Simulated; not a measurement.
# Charge state −1 of Ca_Al in AlN (F-43m), part 2 of 2

How does the lattice of AlN (F-43m) respond to Ca_Al at charge −1, and which states lie at the filling edge? The model is a cell of 54 host atoms with 1 Al taken out and 1 Ca put in.

Plane-wave PAW DFT, r2SCAN; relaxation and single points of a defect supercell at fixed charge in a uniform background.

So far: Starting point; Relaxation, r2SCAN.

## 3. Levels and charges at this geometry

Level of this step: plane-wave PAW DFT, r2SCAN; single point of a charged defect supercell on the structure relaxed with r2SCAN; PAW set soft_1.

Defect states can disperse in a cell of this size, so the energy is taken again at a 2×2×2 shifted mesh, on the relaxed structure. This run also reports how far each state near the gap is spread.

The sampling is now a 2×2×2 shifted mesh.

qm1.point/input.yaml

```yaml
crystal:
  checkpoint: "../qm1.relax.run"
  host: checkpoint
total_charge: -1
basis:
  ecutwfc: 500
  xc_grid: 2
hamiltonian:
  xc: r2scan
  pseudopotentials: { kind: paw, paw: { folder: soft_1 } }
kpoints:
  mp_grid: { grid: [2, 2, 2], shift: [0.5, 0.5, 0.5] }
scf:
  occupations: { method: fermi_dirac, width: 0.01 }
  max_iter: 80
output:
  forces: true
  eigenvalues: true
  charged_corrections:
    epsilon: 4.64
    static_epsilon: 8.51
    defect_position: [0.333333, 0.666667, 0.666667]
  eigenstates: { localisation: true }
  populations: true
  band_densities: [{ bands: [v1, v1] }, { bands: [c1, c1] }]
  write_density: true
  write_potential: true
  volumetric_format: npy
checkpoint:
  read: "../qm1.relax.run"
  write: "../qm1.point.run"
  compress: false
  write_wavefunctions: false
  write_every: 100000
```

Run with:

```bash
dft run input.yaml --threads 4 --pin off --max-ram 7536MiB --backend cpu --events-out ev --progress --plain --runs-dir out
```

Numbers of over 12 decimals in the logs are rounded to 6 here.

Output:

```text
[...]
crystal.checkpoint: the structure is that of <dir>, a `relax` run, at its step 5: its result, under r2scan at a charge of -1 e; 54 atoms read, 0 with a starting moment; crystal.structure_sha256 for this input is
[...]
Crystal: 54 atoms, lattice volume = 563.102 Å³
Basis set: ecut = 500 eV, 14331 PW (Γ), exchange–correlation on 144×144×144 points (8 copies of the dense FFT grid, shifted against one another)
Bands: 166, of which v1, the nominal top of the filled ones, is band 112 counted from 1 (111 counted from 0)
Symmetry: 1 space group operations
[...]
k-points: 4 of 8 (time reversal used)
[...]
SCF iter   7: F=-26336.315349 eV  HF=-26336.315349 eV  |F-HF|=5.78e-9  |Δ(HF+E_count)|=   3.02e-8  Δρ=1.47e-6  dr2=1.17e-8  dr2_τ=1.49e-9  ethr=4.46e-11  ⟨swp⟩=15.5  Hψ=4939  notcnv=0
SCF 1 converged in 7 iterations: F = -26336.315349 eV  dr2 = 1.17e-8
[...]
SCF converged after 7 iterations
Free energy (F): -26336.315349 eV
[...]
Internal energy: -26336.315349 eV  (E = F + TS)
E sigma→0 (E₀):  -26336.315349 eV
Fermi energy:    9.465754 eV
[...]
--- Forces (eV/Å), atoms counted from 1 ---
  atom   1  Al     0.03937180     0.04416234     0.05217345
  atom   2  N     -0.04043878    -0.04114630    -0.04493154
  [... 2 atoms left out ...]
  atom   5  Al     0.03554056     0.01922157     0.02612878
  [... 12 atoms left out ...]
  atom  18  N     -0.07627516    -0.02758370    -0.03317129
  [... 2 atoms left out ...]
  atom  21  Al     0.02645563     0.02213068     0.03038782
  [... 1 atom left out ...]
  atom  23  Al     0.04777020     0.00155592     0.05348389
  [... 6 atoms left out ...]
  atom  30  N     -0.03503616    -0.07113483    -0.03547056
  atom  31  Al     0.05329453     0.04868477     0.00518202
  [... 2 atoms left out ...]
  atom  34  N     -0.03344728    -0.03309896    -0.07011616
  atom  35  Ca     0.13005600     0.12697862     0.12910683
  atom  36  N     -0.13293454    -0.13685187    -0.14035043
  [... 16 atoms left out ...]
  atom  53  Al     0.00352546     0.05358115     0.05794840
  [... 1 atom left out ...]
  max |Σ_I F_I| component: 9.42e-3 eV/Å
--- Charged-cell corrections in eV (Makov–Payne, q = -1.000 e, ε = 4.640 of the electrons, 8.510 with the ions) ---
[...]
E_corr1          = +0.542727  (monopole, q²α_M/2εL)
  F Makov-Payne    = n/a  (the rows are of the electrons' constant alone; dft place-levels tells what screens the charge)
[...]
--- Band table (eV) ---
[...]
[... further k-points left out ...]
--- Löwdin populations: 54 sites ---
  site symbol       q [e]
     0     Al      1.9013
     1      N      6.0511
  [... 2 atoms left out ...]
     4     Al      1.9277
  [... 12 atoms left out ...]
    17      N      6.1956
  [... 2 atoms left out ...]
    20     Al      1.9276
  [... 1 atom left out ...]
    22     Al      1.9266
  [... 6 atoms left out ...]
    29      N      6.1956
    30     Al      1.9267
  [... 2 atoms left out ...]
    33      N      6.1956
    34     Ca      8.1788
    35      N      6.1928
  [... 16 atoms left out ...]
    52     Al      1.9266
  [... 1 atom left out ...]
  spilling = 0.009066 (of n_electrons = 224.000000)
--- Band densities, each state counted as filled ---
  window                                       electrons  max residual (eV)  cut levels
  bands: [v1, v1]                               2.000000             3.2e-9           0
  bands: [c1, c1]                               2.000000             1.5e-4           0
```

Wall time 52 s (4 threads of Arm Neoverse V1, shared host); peak memory 2.5 GiB; 3.3 min of CPU time.

Reading the cycles: dr2 is the Hartree energy of the density residual (eV), the measure of convergence; HF is the Harris–Foulkes estimate of the energy, which meets the free energy F at convergence.

Under r2SCAN at a 2×2×2 shifted mesh the largest force component on this structure is 0.14 eV/Å, so it isn't at rest in these settings.

From eigenstates.tsv, first k-point; energies on the run's zero. The participation number counts the atoms that a state is spread over, of 54; bands count from 0.

| spin | band | energy (eV) | occupation | participation | largest share on | share |
| --- | --- | --- | --- | --- | --- | --- |
| both | 106 | 6.568 | 2.00 | 27.4 | N36 | 0.08 |
| both | 107 | 6.731 | 2.00 | 32.0 | N36 | 0.06 |
| both | 108 | 6.731 | 2.00 | 31.9 | N36 | 0.06 |
| both | 109 | 7.493 | 2.00 | 3.8 | N36 | 0.49 |
| both | 110 | 7.663 | 2.00 | 4.9 | N30 | 0.38 |
| both | 111 | 7.667 | 2.00 | 4.9 | N18 | 0.38 |
| both | 112 | 11.895 | 0.00 | 49.6 | Ca35 | 0.03 |
| both | 113 | 12.013 | 0.00 | 49.5 | Ca35 | 0.03 |
| both | 114 | 12.014 | 0.00 | 49.5 | Al15 | 0.03 |
| both | 115 | 12.179 | 0.00 | 53.1 | N38 | 0.02 |
| both | 116 | 12.679 | 0.00 | 44.5 | Ca35 | 0.05 |

Under r2SCAN at the first k-point of a 2×2×2 shifted mesh, the highest filled state is spread over 5 of 54 atoms, and the lowest empty one, 4.23 eV above it, is spread over 50 of 54 atoms.

Löwdin populations of the atoms near the centre, and their excess over far atoms of the same element, which can also hold differences between inequivalent host sites (the log counts sites from 0):

| atom | distance from the centre (Å) | electrons | excess |
| --- | --- | --- | --- |
| Ca35 | 0.02 | 8.179 | - |
| N36 | 2.15 | 6.193 | 0.133 |
| N34 | 2.15 | 6.196 | 0.135 |
| N18 | 2.16 | 6.196 | 0.135 |
| N30 | 2.16 | 6.196 | 0.135 |
| Al23 | 3.11 | 1.927 | 0.029 |
| Al53 | 3.11 | 1.927 | 0.029 |
| Al21 | 3.11 | 1.928 | 0.030 |

Smooth density of the highest filled band in the ac plane at fractional y = 0.667, through the centre, with atoms of Al and Ca within 0.45 Å of it.

Values in units of 1e-2 Å⁻³, 13 rows by 16 columns, each cell a mean:
```
0.1 0.1 0.1 0.0 0.0 0.0 0.0 0.1 0.1 0.0 0.0 0.0 0.1 0.1 0.1 0.3
0.8 0.9 1.0 0.2 0.1 0.1 0.1 0.1 0.0 0.0 0.1 0.1 0.1 0.1 0.3 1.3
0.9 4.0 6.5 1.5 1.1 0.6 0.1 0.2 0.1 0.0 0.3 0.5 0.3 0.6 0.2 1.0
0.1 2.0 6.7 3.3 3.3 4.4 0.8 0.1 0.1 0.1 0.1 0.3 0.1 0.6 0.5 0.1
0.0 0.3 1.3 1.3 0.5 3.1 6.3 1.4 0.1 0.0 0.0 0.0 0.0 0.1 0.2 0.1
0.0 0.0 0.1 0.1 0.2 1.1 2.1 1.0 0.2 0.0 0.0 0.0 0.0 0.0 0.0 0.0
0.0 0.1 0.1 0.0 0.3 2.0 5.7 4.7 1.1 0.2 0.0 0.0 0.0 0.0 0.0 0.0
0.0 0.0 0.1 0.0 0.1 0.4 1.8 3.0 1.0 0.2 0.0 0.0 0.1 0.0 0.0 0.0
0.0 0.0 0.0 0.0 0.0 0.0 0.2 0.9 1.2 0.4 0.0 0.0 0.0 0.0 0.0 0.0
0.0 0.0 0.0 0.0 0.0 0.2 0.2 0.3 0.6 0.3 0.2 0.5 0.2 0.0 0.0 0.0
0.0 0.0 0.0 0.0 0.0 0.2 0.6 0.4 0.1 0.0 0.4 1.6 0.8 0.1 0.0 0.0
0.0 0.1 0.0 0.0 0.0 0.0 0.2 0.3 0.1 0.1 0.2 0.5 0.5 1.0 0.5 0.1
0.0 0.0 0.1 0.0 0.0 0.0 0.3 0.4 0.2 0.0 0.0 0.0 0.4 1.4 0.9 0.1
```
Columns run along a (9.3 Å), rows up along c (9.3 Å). Atoms in or near the plane, at fractional coordinates: Al at (0.00, 0.00), Al at (0.00, 0.33), Al at (0.00, 0.67), Al at (0.34, 0.00), Al at (0.34, 0.33), Ca at (0.33, 0.67), Al at (0.67, 0.00), Al at (0.67, 0.33), Al at (0.67, 0.67).

Smooth density of the lowest empty band in the ac plane at fractional y = 0.667, through the centre, with atoms of Al and Ca within 0.45 Å of it.

Ten steps, logarithmic in the rise over the least value, from '_' (0.02 × 1e-2 Å⁻³) to '@' (1.63 × 1e-2 Å⁻³), each cell a mean:
```
..++##%%%%%%%%%%++..--****######**--..++**********==
==++##%%%%@@@@%%%%++--++**########**==++**######**++
++==**%%%%%%%%%%%%##====**########**++++**######****
++==++**##%%%%%%##**++--==****####**++++++****##****
++----==++**####****++----==++******++==++++++******
========--++##**####++====--==++++++==========++++++
::==****++++%%%%%%@@%%++++++++==::::--==++++++==--::
__++##%%##**##@@@@@@@@****######==__::++######**++..
..++%%@@%%%%####%%@@%%**##%%%%%%##==::**##%%%%%%##++
++==##@@@@@@%%%%##@@%%**##%%%%@@%%##==++##%%%%%%%%##
**==**%%@@@@@@%%##******##%%%%@@%%##++==**##%%%%%%##
**====**%%@@@@@@%%**====**##%%@@%%%%**==++**##%%%%##
**++++++**%%@@@@%%##++====**%%%%%%##**++==++**######
++==++++==++##%%%%##++==--++**##%%##++========++****
----==++======++**++====--====++++++----==++++==----
__::++******++==....--==++++++==::__::++********++..
..--**##########==..--++********==::::**##%%%%####++
++--**####%%%%%%##==--************==--**##%%%%%%%%##
**==++**##%%%%%%##**--++**######**++====##%%%%%%%%##
**++==++##%%%%%%##**====++**####****++--++##%%%%%%%%
**++====++##%%%%##**++==++****####**++++==++##%%%%##
**========++**####**++====++++******++++++--==**####
----==++++++========--==++++++==----==++++++----====
__==**######**++..__--++++****++::__::++****++++--__
```
Columns run along a (9.3 Å), rows up along c (9.3 Å). Atoms in or near the plane, at fractional coordinates: Al at (0.00, 0.00), Al at (0.00, 0.33), Al at (0.00, 0.67), Al at (0.34, 0.00), Al at (0.34, 0.33), Ca at (0.33, 0.67), Al at (0.67, 0.00), Al at (0.67, 0.33), Al at (0.67, 0.67).

Electrostatic potential energy in the ac plane at fractional y = 0.667, through the centre, with atoms of Al and Ca within 0.45 Å of it. With pseudopotentials it is smooth inside the atoms' cores, unlike the true potential.

Values in eV, 13 rows by 16 columns, each cell a mean:
```
 4 -5  6  8  0  3 -1  1  9  2  0  2 -3  8  6 -1
 3  3  8  9  8  5  2  6 10  9  6  2  4  9 10  8
 5  3  9  6  1  5  8  3  7  3  3  5 -3  6  4  2
 1  3  9  1 -9 -9 -1  8  6 -4  4 -1  1  5 -3  3
10 -4  7  6 -7 -9 -9  3  8  0  6  6 -2  8  2  2
-1 -1  7  9  6 -2 -4  3  9  8  2 -2  0  8  9  4
 8  1  6  8  7  8  8  9  9  7  8  6  1  8  7  7
-1  0  0  3 -4 -2  3  3  5 -4 -2  0 -2  3 -2 -3
12 -3  7  5 -1 14  0  4  8 -2 12  5  0  8  0  5
-1 -5  5  9  2 -1 -3  1 10  6 -1 -1 -3  8  8  0
 7  3  8  9  8  7  3  6  9  9  8  5  4  9  9  8
 2 -2  0  4 -3  0  1 -4  5 -2 -1  3 -4  4  0 -3
 5  0  7  3 -1 10 -1  5  6 -3 10  1  2  7 -2  7
```
Columns run along a (9.3 Å; values clipped at the 3rd and 97th percentile), rows up along c (9.3 Å). Atoms in or near the plane, at fractional coordinates: Al at (0.00, 0.00), Al at (0.00, 0.33), Al at (0.00, 0.67), Al at (0.34, 0.00), Al at (0.34, 0.33), Ca at (0.33, 0.67), Al at (0.67, 0.00), Al at (0.67, 0.33), Al at (0.67, 0.67).

From the caveats of place-levels on the r2SCAN run of this state at a 2×2×2 shifted mesh, each cut to its opening words:

- charge −1: its alignment with the host at atomic sites is doubtful: the mean over the far sites moves by +0.3220 eV from their farther parts to their nearer, more than [...]

## 4. Results

| Quantity | Value |
| --- | --- |
| charge | −1 |
| total moment | none, the run has no spin polarisation |
| energy gained in the first finished relaxation of this state as set up | 5.36 eV, from the randomly displaced start |
| largest displacement from the ideal sites | 0.27 Å |
| neighbours of Ca35 | N 2.15, N 2.15, N 2.15, N 2.17, Al 3.10, Al 3.10, Al 3.10, Al 3.11, Al 3.12, Al 3.12, Al 3.12, Al 3.12, Al 3.12, Al 3.12 Å |
| correction by place-levels, image charge and alignment (r2SCAN) | 0.07 eV |
| move of Ca35 off its site | 0.02 Å |
| highest filled state at the first k-point | spread over 5 of 54 atoms |
| lowest empty state at the first k-point | 4.23 eV above it, spread over 50 of 54 atoms |

At charge −1 the cell relaxes by 5.36 eV from its start (a figure that depends in part on that start) in its first finished relaxation; after the last one (r2SCAN) atoms stand up to 0.27 Å from the ideal sites; at the first k-point the highest filled state is spread over 5 of 54 atoms and the lowest empty one lies 4.23 eV above it. place-levels (r2SCAN) holds charge −1 at 0 μB, and puts (0/−1) at 1.10 eV above the valence top, with a gap of 3.92 eV. The energy fell by 5.361 eV from the randomly displaced start; against the sites as typed, N18 ends farthest off, by 0.27 Å, once the mean shift is taken out. Against a neutral run at the same places, place-levels reads the difference in charge as narrow (1.20 Å where it is widest against the cell, wide from 1.31 Å); the carrier so read can be that of either run. What this leaves open: r2SCAN makes the gap too small and tends to spread out bound carriers; force components of up to 0.14 eV/Å remain in a run at the final settings.

[Logs are printed without paths, hosts, clocks, repeated set-up lines and the standing remarks that a program may print on its own settings, such as how far it seeks lower states.]

[Hosts, paths, dates, database ids (printed as entryN), source tags and the programs' standing remarks are cut or masked in the printed files.]

[A defect's name tells the site on which it was built; relaxed atoms can leave that site.]

[For some hosts the program warned that the k-mesh of the response run may be too coarse for force constants and the static dielectric constant; such warnings are not shown here.]
